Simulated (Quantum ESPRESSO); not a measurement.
**How biaxial strain moves the moments of CrPdO2**

How does biaxial strain change the magnetic state of CrPdO2?

Calculated with Quantum ESPRESSO 7.5; PBE with U = 3.5 eV on Cr d (ortho-atomic projectors); plane waves with GBRV 1.5 PBE potentials, no spin-orbit coupling.

### Step 1. The starting structure

It takes space group R-3m (No. 166, trigonal). Conventional cell: a = 2.944 Å, b = 2.944 Å, c = 18.058 Å, α = 90.00°, β = 90.00°, γ = 120.00°. Nearest to Cr lie 6 O at 1.97 Å. Pd has 2 O at 2.01 Å nearest. O has 3 Cr at 1.97 Å and 1 Pd at 2.01 Å nearest. Farther neighbours and most contacts between anions are not listed.

The cell comes from Materials Project 2023-11-01, a database of computed structures, and need not be the stable phase.

### Step 2. Biaxial 0.96, ferro +

Lengths in the Cartesian xy plane scale by the factor; z is kept. Atoms keep their fractional places. Seeded atoms are those given a starting moment.

The input, pw.in:

```
&CONTROL
  calculation = 'scf'
  prefix = 'pwscf'
  outdir = './tmp'
  pseudo_dir = './pseudo'
  disk_io = 'nowf'
  tprnfor = .true.
  tstress = .true.
/
&SYSTEM
  ibrav = 0
  nat = 4
  ntyp = 3
  ecutwfc = 40
  ecutrho = 280
  nbnd = 31
  occupations = 'smearing'
  smearing = 'fd'
  degauss = 0.00367493
  nspin = 2
  starting_magnetization(1) = 0.2143
  starting_magnetization(2) = 0
  starting_magnetization(3) = 0
/
&ELECTRONS
  conv_thr = 8d-09
  electron_maxstep = 150
  mixing_beta = 0.3
/
ATOMIC_SPECIES
Cr     51.9961 cr_pbe_v1.5.uspp.F.UPF
Pd    106.4200 pd_pbe_v1.4.uspp.F.UPF
O      15.9990 o_pbe_v1.2.uspp.F.UPF
CELL_PARAMETERS bohr
   2.6705118992    1.5418207638   11.3750129743
  -2.6705118992    1.5418207638   11.3750129743
   0.0000000000   -3.0836415277   11.3750129743
ATOMIC_POSITIONS crystal
Cr      0.5000000000    0.5000000000    0.5000000000
Pd      0.0000000000    0.0000000000    0.0000000000
O       0.8886740900    0.8886740900    0.8886740900
O       0.1113259100    0.1113259100    0.1113259100
K_POINTS automatic
8 8 8 0 0 0
HUBBARD {ortho-atomic}
U Cr-3d 3.5000
```

The run is started by

```bash
$ OMP_NUM_THREADS=1 mpirun -n 4 pw.x -nk 4 -in pw.in > pw.out
```

The program printed:

```text
Program PWSCF v.7.5 starts

     Message from routine setup:
     using ibrav=0 with symmetry is DISCOURAGED, use correct ibrav instead

     K-points division:     npool     =       4
     Subspace diagonalization in iterative solution of the eigenvalue problem:

     bravais-lattice index     =            0
     lattice parameter (alat)  =      11.7856  a.u.
     unit-cell volume          =     281.0163 (a.u.)^3
     number of atoms/cell      =            4
     number of atomic types    =            3
     number of electrons       =        42.00
     number of Kohn-Sham states=           31
     kinetic-energy cutoff     =      40.0000  Ry
     charge density cutoff     =     280.0000  Ry
     scf convergence threshold =      8.0E-09
     mixing beta               =       0.3000
     number of iterations used =            8  plain     mixing
     Exchange-correlation= SLA  PW   PBE  PBE
                           (   1   4   3   4   0   0   0)
     Hubbard projectors: ortho-atomic
     Hubbard parameters of DFT+U (Dudarev formulation) in eV:
     U(Cr-3d) =  3.5000

     Internal variables: lda_plus_u =T, lda_plus_u_kind = 0

     Internal variables: orbital_resolved =F, hub_pot_fix =F, apply_U = F

     celldm(1)=  11.785574  celldm(2)=   0.000000  celldm(3)=   0.000000
     celldm(4)=   0.000000  celldm(5)=   0.000000  celldm(6)=   0.000000

     crystal axes: (cart. coord. in units of alat)
               a(1) = (   0.226592   0.130823   0.965164 )
               a(2) = (  -0.226592   0.130823   0.965164 )
               a(3) = (   0.000000  -0.261645   0.965164 )

     reciprocal axes: (cart. coord. in units 2 pi/alat)
               b(1) = (  2.206613  1.273989  0.345364 )
               b(2) = ( -2.206613  1.273989  0.345364 )
               b(3) = ( -0.000000 -2.547978  0.345364 )

     PseudoPot. # 1 for Cr read from file:
     cr_pbe_v1.5.uspp.F.UPF
     Pseudo is Ultrasoft + core correction, Zval = 14.0

     PseudoPot. # 2 for Pd read from file:
     pd_pbe_v1.4.uspp.F.UPF
     Pseudo is Ultrasoft + core correction, Zval = 16.0

     PseudoPot. # 3 for O  read from file:
     o_pbe_v1.2.uspp.F.UPF
     Pseudo is Ultrasoft + core correction, Zval =  6.0

     atomic species   valence    mass     pseudopotential
     Cr               14.00    51.99610     Cr( 1.00)
     Pd               16.00   106.42000     Pd( 1.00)
     O                 6.00    15.99900     O ( 1.00)

     Starting magnetic structure
     atomic species   magnetization
     Cr              0.214
     Pd              0.000
     O               0.000

     12 Sym. Ops., with inversion, found

   Cartesian axes

     site n.     atom                  positions (alat units)
         1        Cr     tau(   1) = (   0.0000000  -0.0000000   1.4477461  )
         2        Pd     tau(   2) = (   0.0000000   0.0000000   0.0000000  )
         3        O      tau(   3) = (   0.0000000  -0.0000000   2.5731489  )
         4        O      tau(   4) = (   0.0000000  -0.0000000   0.3223433  )

     number of k points=    65  Fermi-Dirac smearing, width (Ry)=  0.0037
                       cart. coord. in units 2pi/alat
        k(    1) = (   0.0000000   0.0000000   0.0000000), wk =   0.0019531
        k(    2) = (  -0.0000000  -0.3184972   0.0431706), wk =   0.0117188
        k(    3) = (  -0.0000000  -0.6369944   0.0863411), wk =   0.0117188
        k(    4) = (  -0.0000000  -0.9554916   0.1295117), wk =   0.0117188
        k(    5) = (   0.0000000   1.2739888  -0.1726822), wk =   0.0058594
        [... 60 further k-points ...]

     Dense  grid:    22267 G-vectors     FFT dimensions: (  64,  64,  64)

     Smooth grid:     9615 G-vectors     FFT dimensions: (  48,  48,  48)

     Check: negative core charge=   -0.000005
     Generating pointlists ...
     new r_m :   0.1266 (alat units)  1.4916 (a.u.) for type    1
     new r_m :   0.1330 (alat units)  1.5671 (a.u.) for type    2
     new r_m :   0.1266 (alat units)  1.4916 (a.u.) for type    3

     Initial potential from superposition of free atoms

     starting charge      40.5000, renormalised to      42.0000

     negative rho (up, down):  4.070E-02 4.040E-02

     STARTING HUBBARD OCCUPATIONS:

     =================== HUBBARD OCCUPATIONS ===================
     ------------------------ ATOM    1 ------------------------
     Tr[ns(  1)] (up, down, total) =   3.40000  0.00000  3.40000
     Atomic magnetic moment for atom   1 =   3.40000
     [... lines left out ...]
     Number of occupied Hubbard levels =    3.4000

     Atomic wfc used for Hubbard projectors are orthogonalized

     Starting wfcs are   30 randomized atomic wfcs +    1 random wfcs

     Self-consistent Calculation

     iteration #  1     ecut=    40.00 Ry     beta= 0.30
     Davidson diagonalization with overlap
     ethr =  1.00E-02,  avg # of iterations =  5.8

     =================== HUBBARD OCCUPATIONS ===================
     ------------------------ ATOM    1 ------------------------
     Tr[ns(  1)] (up, down, total) =   4.89827  2.68225  7.58051
     Atomic magnetic moment for atom   1 =   2.21602
     [... lines left out ...]
     Number of occupied Hubbard levels =    7.5805

     negative rho (up, down):  3.853E-02 3.896E-02

     total energy              =    -424.79786909 Ry
     estimated scf accuracy    <      32.63763039 Ry

     total magnetization       =     2.43 Bohr mag/cell
     absolute magnetization    =     2.53 Bohr mag/cell

     iteration #  2     ecut=    40.00 Ry     beta= 0.30
     Davidson diagonalization with overlap
     ethr =  1.00E-02,  avg # of iterations =  3.6

     negative rho (up, down):  3.995E-02 4.059E-02

     total energy              =    -435.64893525 Ry
     estimated scf accuracy    <      68.93904376 Ry

     total magnetization       =     0.36 Bohr mag/cell
     absolute magnetization    =     0.40 Bohr mag/cell

     [... further iterations left out ...]

     iteration # 18     ecut=    40.00 Ry     beta= 0.30
     Davidson diagonalization with overlap
     ethr =  9.72E-11,  avg # of iterations =  1.8

     negative rho (up, down):  4.003E-02 4.430E-02

     total energy              =    -438.73392442 Ry
     estimated scf accuracy    <       0.00000002 Ry

     total magnetization       =     2.90 Bohr mag/cell
     absolute magnetization    =     3.08 Bohr mag/cell

     iteration # 19     ecut=    40.00 Ry     beta= 0.30
     Davidson diagonalization with overlap
     ethr =  3.67E-11,  avg # of iterations =  2.0

     negative rho (up, down):  4.003E-02 4.430E-02

     Magnetic moment per site  (integrated on atomic sphere of radius R)
     atom   1 (R=0.127)  charge= 10.7702  magn=  2.3748
     atom   2 (R=0.133)  charge= 12.0004  magn= -0.0265
     atom   3 (R=0.127)  charge=  5.4046  magn= -0.0061
     atom   4 (R=0.127)  charge=  5.4046  magn= -0.0061

     End of self-consistent calculation

     =================== HUBBARD OCCUPATIONS ===================
     ------------------------ ATOM    1 ------------------------
     Tr[ns(  1)] (up, down, total) =   3.57776  0.63269  4.21045
     Atomic magnetic moment for atom   1 =   2.94507
     [... lines left out ...]
     Number of occupied Hubbard levels =    4.2105

     Number of k-points >= 100: set verbosity='high' to print the bands.

     the Fermi energy is    14.6290 ev

!    total energy              =    -438.73392447 Ry
     estimated scf accuracy    <          2.7E-09 Ry
     smearing contrib. (-TS)   =      -0.00105001 Ry
     internal energy E=F+TS    =    -438.73287446 Ry

     The total energy is F=E-TS. E is the sum of the following terms:
     one-electron contribution =    -146.72697178 Ry
     hartree contribution      =     101.95319784 Ry
     xc contribution           =     -68.79675138 Ry
     ewald contribution        =    -325.29250926 Ry
     Hubbard energy            =       0.13016013 Ry

     total magnetization       =     2.90 Bohr mag/cell
     absolute magnetization    =     3.08 Bohr mag/cell

     convergence has been achieved in  19 iterations

     negative rho (up, down):  4.003E-02 4.430E-02

     Forces acting on atoms (cartesian axes, Ry/au):

     atom    1 type  1   force =    -0.00000000    0.00000000    0.00000000
     atom    2 type  2   force =     0.00000000    0.00000000    0.00000000
     atom    3 type  3   force =    -0.00000000    0.00000000    0.04913788
     atom    4 type  3   force =     0.00000000    0.00000000   -0.04913788

     Total force =     0.069491     Total SCF correction =     0.000016

     Computing stress (Cartesian axis) and pressure

     negative rho (up, down):  4.003E-02 4.430E-02
          total   stress  (Ry/bohr**3)                   (kbar)     P=      271.78
   0.00211987   0.00000000   0.00000000          311.84        0.00        0.00
   0.00000000   0.00211987   0.00000000            0.00      311.84        0.00
   0.00000000   0.00000000   0.00130290            0.00        0.00      191.66

=------------------------------------------------------------------------------=
   JOB DONE.
=------------------------------------------------------------------------------=
```

Run time: 2.2 min. Hardware: 4 MPI ranks of Intel Xeon at 2.70GHz, shared host; peak memory 0.65 GiB; 8.7 min of CPU time.

Spin moment in the atom's sphere by atom:

```
atom  spin moment in the atom's sphere (μB)
 Cr1                                   2.37
 Pd2                                  -0.03
  O3                                  -0.01
  O4                                  -0.01
```

Numbers from this step:

```yaml
smearing_term_ts: 0.01429 eV
pressure: 27.18 GPa
magnetization: 2.903 μB
absolute_magnetization: 3.077 μB
final_state: ferromagnetic
```

### Step 3. Biaxial 0.96, antiferro q=(0,1/2,1/2) +-

The wavevector q is in fractions of the reciprocal vectors of the crystal's primitive cell, as the cells of these inputs are built from it; moments change sign between cells as cos(2π q·R).

The input, pw.in:

```
&CONTROL
  calculation = 'scf'
  prefix = 'pwscf'
  outdir = './tmp'
  pseudo_dir = './pseudo'
  disk_io = 'nowf'
  tprnfor = .true.
  tstress = .true.
/
&SYSTEM
  ibrav = 0
  nat = 8
  ntyp = 4
  ecutwfc = 40
  ecutrho = 280
  nbnd = 55
  occupations = 'smearing'
  smearing = 'fd'
  degauss = 0.00367493
  nspin = 2
  starting_magnetization(1) = 0.2143
  starting_magnetization(2) = -0.2143
  starting_magnetization(3) = 0
  starting_magnetization(4) = 0
/
&ELECTRONS
  conv_thr = 1.6d-08
  electron_maxstep = 150
  mixing_beta = 0.3
/
ATOMIC_SPECIES
Cr1    51.9961 cr_pbe_v1.5.uspp.F.UPF
Cr2    51.9961 cr_pbe_v1.5.uspp.F.UPF
Pd    106.4200 pd_pbe_v1.4.uspp.F.UPF
O      15.9990 o_pbe_v1.2.uspp.F.UPF
CELL_PARAMETERS bohr
   2.6705118992    1.5418207638   11.3750129743
  -5.3410237984    3.0836415276   22.7500259485
  -2.6705118992   -1.5418207640   22.7500259485
ATOMIC_POSITIONS crystal
Cr1     0.5000000000    0.0000000000    0.5000000000
Cr2     0.5000000000    0.5000000000    0.5000000000
Pd      0.0000000000    0.0000000000    0.0000000000
Pd      0.0000000000    0.5000000000    0.0000000000
O       0.8886740900    0.0000000000    0.8886740900
O       0.8886740900    0.5000000000    0.8886740900
O       0.1113259100    0.0000000000    0.1113259100
O       0.1113259100    0.5000000000    0.1113259100
K_POINTS automatic
8 4 8 0 0 0
HUBBARD {ortho-atomic}
U Cr1-3d 3.5000
U Cr2-3d 3.5000
```

The program printed:

```text
     [... lines left out ...]
Program PWSCF v.7.5 starts
     [... lines left out ...]
     number of atoms/cell      =            8
     [... lines left out ...]
     number of electrons       =        84.00
     number of Kohn-Sham states=           55
     kinetic-energy cutoff     =      40.0000  Ry
     charge density cutoff     =     280.0000  Ry
     scf convergence threshold =      1.6E-08
     [... lines left out ...]
      4 Sym. Ops., with inversion, found
     [... lines left out ...]
     number of k points=    86  Fermi-Dirac smearing, width (Ry)=  0.0037
     [... lines left out ...]
     iteration # 18     ecut=    40.00 Ry     beta= 0.30
     [... lines left out ...]
[key lines of the parts left out:]
total energy              =    -877.47337182 Ry
total magnetization       =    -0.02 Bohr mag/cell
```

Wall time 23 min (4 MPI ranks); peak memory 1.9 GiB.

Residual by cycle:

cycle, log10 residual and a bar from the least value:
```
        1        3.0 ############################
        2        3.3 ##############################
        4        2.4 ##########################
        5        2.3 #########################
        7        1.6 ######################
        8        0.8 ##################
       10        0.7 ##################
       11        0.0 ###############
       13       -0.4 #############
       14       -1.1 #########
       16       -1.7 #######
       17       -3.1
```

The run was cut off at its time limit.

After 17 cycles the residual stands at 7.5e-4.

### Step 4. Biaxial 0.96, no spin polarisation

The input, pw.in:

```
&CONTROL
  calculation = 'scf'
  prefix = 'pwscf'
  outdir = './tmp'
  pseudo_dir = './pseudo'
  disk_io = 'nowf'
  tprnfor = .true.
  tstress = .true.
/
&SYSTEM
  ibrav = 0
  nat = 4
  ntyp = 3
  ecutwfc = 40
  ecutrho = 280
  nbnd = 30
  occupations = 'smearing'
  smearing = 'fd'
  degauss = 0.00367493
/
&ELECTRONS
  conv_thr = 8d-09
  electron_maxstep = 150
  mixing_beta = 0.3
/
ATOMIC_SPECIES
Cr     51.9961 cr_pbe_v1.5.uspp.F.UPF
Pd    106.4200 pd_pbe_v1.4.uspp.F.UPF
O      15.9990 o_pbe_v1.2.uspp.F.UPF
CELL_PARAMETERS bohr
   2.6705118992    1.5418207638   11.3750129743
  -2.6705118992    1.5418207638   11.3750129743
   0.0000000000   -3.0836415277   11.3750129743
ATOMIC_POSITIONS crystal
Cr      0.5000000000    0.5000000000    0.5000000000
Pd      0.0000000000    0.0000000000    0.0000000000
O       0.8886740900    0.8886740900    0.8886740900
O       0.1113259100    0.1113259100    0.1113259100
K_POINTS automatic
8 8 8 0 0 0
HUBBARD {ortho-atomic}
U Cr-3d 3.5000
```

The program printed:

```text
     [... lines left out ...]
Program PWSCF v.7.5 starts
     [... lines left out ...]
     number of atoms/cell      =            4
     [... lines left out ...]
     number of electrons       =        42.00
     number of Kohn-Sham states=           30
     kinetic-energy cutoff     =      40.0000  Ry
     charge density cutoff     =     280.0000  Ry
     scf convergence threshold =      8.0E-09
     [... lines left out ...]
     12 Sym. Ops., with inversion, found
     [... lines left out ...]
     number of k points=    65  Fermi-Dirac smearing, width (Ry)=  0.0037
     [... lines left out ...]
     iteration # 26     ecut=    40.00 Ry     beta= 0.30
     [... lines left out ...]
     Tr[ns(  1)] =   4.33109
     [... lines left out ...]
     the Fermi energy is    15.1290 ev
!    total energy              =    -438.52415055 Ry
     estimated scf accuracy    <          1.1E-10 Ry
     smearing contrib. (-TS)   =      -0.00274045 Ry
     [... lines left out ...]
     convergence has been achieved in  26 iterations
     [... lines left out ...]
     Total force =     0.071594     Total SCF correction =     0.000007
     [... lines left out ...]
          total   stress  (Ry/bohr**3)                   (kbar)     P=      148.88
     [... lines left out ...]
```

It took 86 s on 4 MPI ranks; peak memory 0.47 GiB.

This step gave:

| Quantity | Value |
| --- | --- |
| smearing term TS | 0.03729 eV |
| pressure | 14.89 GPa |
| final state | non-magnetic (no spin polarisation) |

### Step 5. Biaxial 1.02, no spin polarisation

Changes to pw.in since step 4:

```diff
@@ -30,5 +30,5 @@
 CELL_PARAMETERS bohr
-   2.6705118992    1.5418207638   11.3750129743
-  -2.6705118992    1.5418207638   11.3750129743
-   0.0000000000   -3.0836415277   11.3750129743
+   2.8374188929    1.6381845615   11.3750129743
+  -2.8374188929    1.6381845615   11.3750129743
+   0.0000000000   -3.2763691232   11.3750129743
 ATOMIC_POSITIONS crystal
```

The program printed:

```text
     [... lines left out ...]
Program PWSCF v.7.5 starts
     [... lines left out ...]
     number of atoms/cell      =            4
     [... lines left out ...]
     number of electrons       =        42.00
     number of Kohn-Sham states=           30
     kinetic-energy cutoff     =      40.0000  Ry
     charge density cutoff     =     280.0000  Ry
     scf convergence threshold =      8.0E-09
     [... lines left out ...]
     12 Sym. Ops., with inversion, found
     [... lines left out ...]
     number of k points=    65  Fermi-Dirac smearing, width (Ry)=  0.0037
     [... lines left out ...]
     iteration # 26     ecut=    40.00 Ry     beta= 0.30
     [... lines left out ...]
     Tr[ns(  1)] =   4.25732
     [... lines left out ...]
     the Fermi energy is    12.7208 ev
!    total energy              =    -438.51455356 Ry
     estimated scf accuracy    <          5.2E-09 Ry
     smearing contrib. (-TS)   =      -0.00417280 Ry
     [... lines left out ...]
     convergence has been achieved in  26 iterations
     [... lines left out ...]
     Total force =     0.016010     Total SCF correction =     0.000145
     [... lines left out ...]
          total   stress  (Ry/bohr**3)                   (kbar)     P=      -75.85
     [... lines left out ...]
```

Elapsed: 77 s, on 4 MPI ranks; peak memory 0.47 GiB; 5.1 min of CPU time.

Read from the output:

- smearing term TS: 0.05677 eV
- pressure: -7.585 GPa
- final state: non-magnetic (no spin polarisation)

### Step 6. The series

The runs not shown differ from these in the moved quantity alone.

States, by row:

```csv
biaxial,ferro +,"antiferro q=(0,1/2,1/2) +-",no spin polarisation
0.96,ferromagnetic,-,non-magnetic
0.98,ferromagnetic,-,non-magnetic
1,ferromagnetic,-,non-magnetic
1.02,ferromagnetic,-,non-magnetic
1.04,ferromagnetic,-,-
```

Table of largest site moment by biaxial:

```csv
biaxial (factor),largest site moment (μB)
0.9600,2.37
0.9800,2.42
1.0000,2.47
1.0200,2.52
1.0400,2.57
```

Table of energy less that of the parallel start by biaxial:

| biaxial (factor) | energy less that of the parallel start (meV a seeded atom) |
| --- | --- |
| 0.9600 | 2854 |
| 0.9800 | 3081 |
| 1.0000 | 3281 |
| 1.0200 | 3457 |
| 1.0400 | - |

Table of energy over the lowest by biaxial; values in meV an atom:

```
biaxial (factor)  ferro +  no spin polarisation
          0.9600      118                   831
          0.9800     49.9                   820
          1.0000     12.2                   833
          1.0200        0                   864
          1.0400     9.28                     -
```

### Step 7. Summary of results

```json
{
  "moment, parallel start": "2.37 to 2.57 μB",
  "states met from these starts": "ferromagnetic"
}
```

What this shows: The moment of the parallel start goes from 2.37 μB at 0.96 to 2.57 μB at 1.04. The net moment of the cell goes from 2.90 to 2.92 μB. The radius of the spheres follows the nearest distance, so part of the change of the site moments is the spheres'. No run of the start antiferro q=(0,1/2,1/2) +- finished, so no opposed order was had. Dashes mark runs that did not finish or were not started for lack of time. The smearing term is large for its width, so states at the Fermi level are partly filled: at this level the cell is a metal or has a gap of a few widths at most.

[Logs and program files are shortened in this print: banners, set-up blocks, solver, clock and traceback lines can be left out without a mark of their own.]

[Logs are printed without paths, hosts, clocks, repeated set-up lines and the standing remarks that a program may print on its own settings, such as how far it seeks lower states.]

[Hosts, paths, dates, database ids (printed as entryN), source tags and the programs' standing remarks are cut or masked in the printed files.]

[Where a cell is said to come from a database of computed structures, the database is the Materials Project.]
